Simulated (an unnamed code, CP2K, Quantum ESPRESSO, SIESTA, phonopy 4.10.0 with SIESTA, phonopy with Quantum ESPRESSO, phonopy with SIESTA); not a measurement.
# ZrB2 (P6/mmm): zone-centre modes from displaced atoms, part 2 of 2

Aim: the zone-centre modes of ZrB2 (P6/mmm) from the forces on displaced atoms, in more than one program.

Quantum ESPRESSO 7.5; DFT LDA, plane waves, GBRV ultrasoft pseudopotentials (first level; the others are named where they enter).

So far. Step 5 (Force constants by phonopy, Quantum ESPRESSO LDA (own …): The lowest optical mode at Γ lies at 468 cm⁻¹. Step 7 (Displaced cells, SIESTA LDA TZP): The largest force component is 0.33 eV/Å.

## (8) From forces to phonons, SIESTA LDA TZP

Level of this step: DFT LDA, numerical atomic orbitals (TZP), PseudoDojo norm-conserving pseudopotentials converted to PSML (phonopy 4.10.0 with SIESTA).

phonons.py reads:

```python
import numpy as np
import phonopy

ph = phonopy.load('phonopy_disp.yaml', produce_fc=False, is_nac=False)
f = np.load('forces.npy')
ph.forces = f - f.mean(axis=1, keepdims=True)
ph.produce_force_constants()
ph.symmetrize_force_constants()
ph.run_qpoints([[0, 0, 0]])
print('THz', np.round(ph.qpoints.frequencies[0], 3))
ph.set_irreps([0, 0, 0], degeneracy_tolerance=0.05)
ph.show_irreps()
```

Started as:

```sh
$ python phonons.py
```

Log:

```text
THz [ 0.     0.     0.    13.669 13.669 14.295 16.471 24.564 24.564]

-------------------------------
  Irreducible representations
-------------------------------
q-point: [0. 0. 0.]
Point group: 6/mmm
Point group at q-point: 6/mmm

Original rotation matrices:

     1         2         3         4         5         6
 --------  --------  --------  --------  --------  --------
  1  0  0  -1  0  0   1 -1  0  -1  1  0   0 -1  0   0  1  0
  0  1  0   0 -1  0   1  0  0  -1  0  0   1 -1  0  -1  1  0
  0  0  1   0  0 -1   0  0  1   0  0 -1   0  0  1   0  0 -1

     7         8         9        10        11        12
 --------  --------  --------  --------  --------  --------
 -1  0  0   1  0  0  -1  1  0   1 -1  0   0  1  0   0 -1  0
  0 -1  0   0  1  0  -1  0  0   1  0  0  -1  1  0   1 -1  0
  0  0  1   0  0 -1   0  0  1   0  0 -1   0  0  1   0  0 -1

    13        14        15        16        17        18
 --------  --------  --------  --------  --------  --------
  0 -1  0   0  1  0  -1  0  0   1  0  0  -1  1  0   1 -1  0
 -1  0  0   1  0  0  -1  1  0   1 -1  0   0  1  0   0 -1  0
  0  0 -1   0  0  1   0  0 -1   0  0  1   0  0 -1   0  0  1

    19        20        21        22        23        24
 --------  --------  --------  --------  --------  --------
  0  1  0   0 -1  0   1  0  0  -1  0  0   1 -1  0  -1  1  0
  1  0  0  -1  0  0   1 -1  0  -1  1  0   0 -1  0   0  1  0
  0  0 -1   0  0  1   0  0 -1   0  0  1   0  0 -1   0  0  1

Transformation matrix:

 1.000  0.000  0.000
 0.000  1.000  0.000
 0.000  0.000  1.000

Rotation matrices after transformation matrix:

     E         i        C6        S3        C3        S6
 --------  --------  --------  --------  --------  --------
  1  0  0  -1  0  0   1 -1  0  -1  1  0   0 -1  0   0  1  0
  0  1  0   0 -1  0   1  0  0  -1  0  0   1 -1  0  -1  1  0
  0  0  1   0  0 -1   0  0  1   0  0 -1   0  0  1   0  0 -1

    C2        sgh       C3        S6        C6        S3
 --------  --------  --------  --------  --------  --------
 -1  0  0   1  0  0  -1  1  0   1 -1  0   0  1  0   0 -1  0
  0 -1  0   0  1  0  -1  0  0   1  0  0  -1  1  0   1 -1  0
  0  0  1   0  0 -1   0  0  1   0  0 -1   0  0  1   0  0 -1

   C2''       sgv       C2'       sgd      C2''       sgv
 --------  --------  --------  --------  --------  --------
  0 -1  0   0  1  0  -1  0  0   1  0  0  -1  1  0   1 -1  0
 -1  0  0   1  0  0  -1  1  0   1 -1  0   0  1  0   0 -1  0
  0  0 -1   0  0  1   0  0 -1   0  0  1   0  0 -1   0  0  1

    C2'       sgd      C2''       sgv       C2'       sgd
 --------  --------  --------  --------  --------  --------
  0  1  0   0 -1  0   1  0  0  -1  0  0   1 -1  0  -1  1  0
  1  0  0  -1  0  0   1 -1  0  -1  1  0   0 -1  0   0  1  0
  0  0 -1   0  0  1   0  0 -1   0  0  1   0  0 -1   0  0  1

Character table:

  1 (  -0.000): Not found. Try adjusting tolerance value in IRREPS.
    ( 3,   0.0) ( 3, 180.0) ( 2,   0.0) ( 2, 180.0) ( 0,   0.0) ( 0,   0.0)
    ( 1, 180.0) ( 1,   0.0) ( 0,   0.0) ( 0,   0.0) ( 2,   0.0) ( 2, 180.0)
    ( 1, 180.0) ( 1,   0.0) ( 1, 180.0) ( 1,   0.0) ( 1, 180.0) ( 1,   0.0)
    ( 1, 180.0) ( 1,   0.0) ( 1, 180.0) ( 1,   0.0) ( 1, 180.0) ( 1,   0.0)

  4 (  13.669): E1u
    ( 2,   0.0) ( 2, 180.0) ( 1,   0.0) ( 1, 180.0) ( 1, 180.0) ( 1,   0.0)
    ( 2, 180.0) ( 2,   0.0) ( 1, 180.0) ( 1,   0.0) ( 1,   0.0) ( 1, 180.0)
    ( 0,   0.0) ( 0,   0.0) ( 0,   0.0) ( 0,   0.0) ( 0,   0.0) ( 0,   0.0)
    ( 0,   0.0) ( 0,   0.0) ( 0,   0.0) ( 0,   0.0) ( 0,   0.0) ( 0,   0.0)

  6 (  14.295): A2u
    ( 1,   0.0) ( 1, 180.0) ( 1,   0.0) ( 1, 180.0) ( 1,   0.0) ( 1, 180.0)
    ( 1,   0.0) ( 1, 180.0) ( 1,   0.0) ( 1, 180.0) ( 1,   0.0) ( 1, 180.0)
    ( 1, 180.0) ( 1,   0.0) ( 1, 180.0) ( 1,   0.0) ( 1, 180.0) ( 1,   0.0)
    ( 1, 180.0) ( 1,   0.0) ( 1, 180.0) ( 1,   0.0) ( 1, 180.0) ( 1,   0.0)

  7 (  16.471): B1g
    ( 1,   0.0) ( 1,   0.0) ( 1, 180.0) ( 1, 180.0) ( 1,   0.0) ( 1,   0.0)
    ( 1, 180.0) ( 1, 180.0) ( 1,   0.0) ( 1,   0.0) ( 1, 180.0) ( 1, 180.0)
    ( 1, 180.0) ( 1, 180.0) ( 1,   0.0) ( 1,   0.0) ( 1, 180.0) ( 1, 180.0)
    ( 1,   0.0) ( 1,   0.0) ( 1, 180.0) ( 1, 180.0) ( 1,   0.0) ( 1,   0.0)

  8 (  24.564): E2g
    ( 2,   0.0) ( 2,   0.0) ( 1, 180.0) ( 1, 180.0) ( 1, 180.0) ( 1, 180.0)
    ( 2,   0.0) ( 2,   0.0) ( 1, 180.0) ( 1, 180.0) ( 1, 180.0) ( 1, 180.0)
    ( 0,   0.0) ( 0,   0.0) ( 0,   0.0) ( 0,   0.0) ( 0,   0.0) ( 0,   0.0)
    ( 0,   0.0) ( 0,   0.0) ( 0,   0.0) ( 0,   0.0) ( 0,   0.0) ( 0,   0.0)
```

Worked out from the results:

```yaml
highest_optical_zone_centre_mode_no_lo_to_term: 819.4 cm⁻¹
lowest_optical_zone_centre_mode: 455.9 cm⁻¹
```

No LO-TO term; unit eigenvectors of the mass-weighted matrix. The modes at Γ (shares of kinetic energy by element, %):

| mode | frequency (cm⁻¹) | Zr % | B % |
| --- | --- | --- | --- |
| 1 | 0.0 | 81 | 19 |
| 2 | 0.0 | 81 | 19 |
| 3 | 0.0 | 81 | 19 |
| 4 | 455.9 | 19 | 81 |
| 5 | 455.9 | 19 | 81 |
| 6 | 476.8 | 19 | 81 |
| 7 | 549.4 | 0 | 100 |
| 8 | 819.4 | 0 | 100 |
| 9 | 819.4 | 0 | 100 |

The highest optical mode goes from 797 cm⁻¹ in the first level to 819 cm⁻¹ in the same cell.

## (9) Side by side: Quantum ESPRESSO LDA GBRV ultrasoft 40 (own cell) and SIESTA LDA TZP

Modes are matched by rank at each shared wavevector, so modes of unlike symmetry can be paired where their order differs.

Numbers from this step:

* root-mean-square difference: 19.21 cm⁻¹
* largest difference: 27.88 cm⁻¹

Mode numbers are those of the first run; the acoustic modes at Γ are left out. Frequencies side by side, by row:

| q (reciprocal lattice) | mode | Quantum ESPRESSO LDA GBRV ultrasoft 40 (own cell) (cm⁻¹) | SIESTA LDA TZP (cm⁻¹) |
| --- | --- | --- | --- |
| 0 0 0 | 4 | 467.9 | 455.9 |
| 0 0 0 | 5 | 467.9 | 455.9 |
| 0 0 0 | 6 | 488.6 | 476.8 |
| 0 0 0 | 7 | 577.3 | 549.4 |
| 0 0 0 | 8 | 796.9 | 819.4 |
| 0 0 0 | 9 | 796.9 | 819.4 |

The largest difference on the solved modes is 27.9 cm⁻¹, 3.5 % of the first level's highest frequency, between 577 and 549 cm⁻¹ as paired by rank.

## (10) The ladder

Results are set side by side.

Optical modes at the zone centre, no LO-TO term. Levels:

| level | volume (Å³/atom) | highest (cm⁻¹) | median (cm⁻¹) | lowest optical (cm⁻¹) | imaginary modes |
| --- | --- | --- | --- | --- | --- |
| Quantum ESPRESSO LDA GBRV ultrasoft 40 (own cell) | 9.897 | 796.9 | 533 | 467.9 | 0 |
| SIESTA LDA TZP | 9.897 | 819.4 | 513.1 | 455.9 | 0 |

The highest mode spans 796.9 to 819.4 cm⁻¹ over the rows.

## (11) Summary of results

```
space group after relaxation                                                       : P6/mmm
highest and lowest optical mode, Quantum ESPRESSO LDA GBRV ultrasoft 40 (own cell) : 797 and 468 cm⁻¹
highest and lowest optical mode, SIESTA LDA TZP                                    : 819 and 456 cm⁻¹
highest optical zone-centre mode (no LO-TO term) (first level)                     : 796.9 cm⁻¹
```

**Reading.** With Quantum ESPRESSO LDA the optical modes of ZrB2 at the zone centre run from 468 to 797 cm⁻¹, so it is stable at Γ. In the first level's cell, SIESTA LDA TZP misses Quantum ESPRESSO LDA GBRV ultrasoft 40 by 2.4 % of its highest frequency (root mean square). Where modes are paired by rank, a crossing of modes can hide larger changes than these shares show. No phonons were obtained from CP2K LDA DZVP-MOLOPT-SR-GTH. No row of the table has an imaginary mode at the zone centre; other wavevectors were not solved. These are harmonic frequencies at zero temperature: anharmonic shifts and linewidths and thermal expansion are left out. In a metal the frequencies hang on the k mesh and the smearing, most of all near Kohn anomalies. The unnamed code's run uses PAW files made for PBE under another functional. The electrons are smeared by 0.1 eV in the forces, which acts like an electron temperature; in a metal or semimetal, modes can move by several per cent with it and with the k mesh.

Measured cost of this study's runs, whether or not they are used above (LDA, ZrB2, 3 atoms), all on 2 threads of Arm Neoverse V2, shared host:

| program | run | k-mesh | cutoff | basis | supercell | wall time |
| --- | --- | --- | --- | --- | --- | --- |
| unnamed code | SCF | 6×6×6 | 420 eV | – | – | 1.1 s |

[Host names and launcher messages were left out of these logs when they were recorded.]

[Logs are printed without paths, hosts, clocks, repeated set-up lines and the standing remarks that a program may print on its own settings, such as how far it seeks lower states.]

[Hosts, paths, dates, database ids (printed as entryN), source tags and the programs' standing remarks are cut or masked in the printed files.]
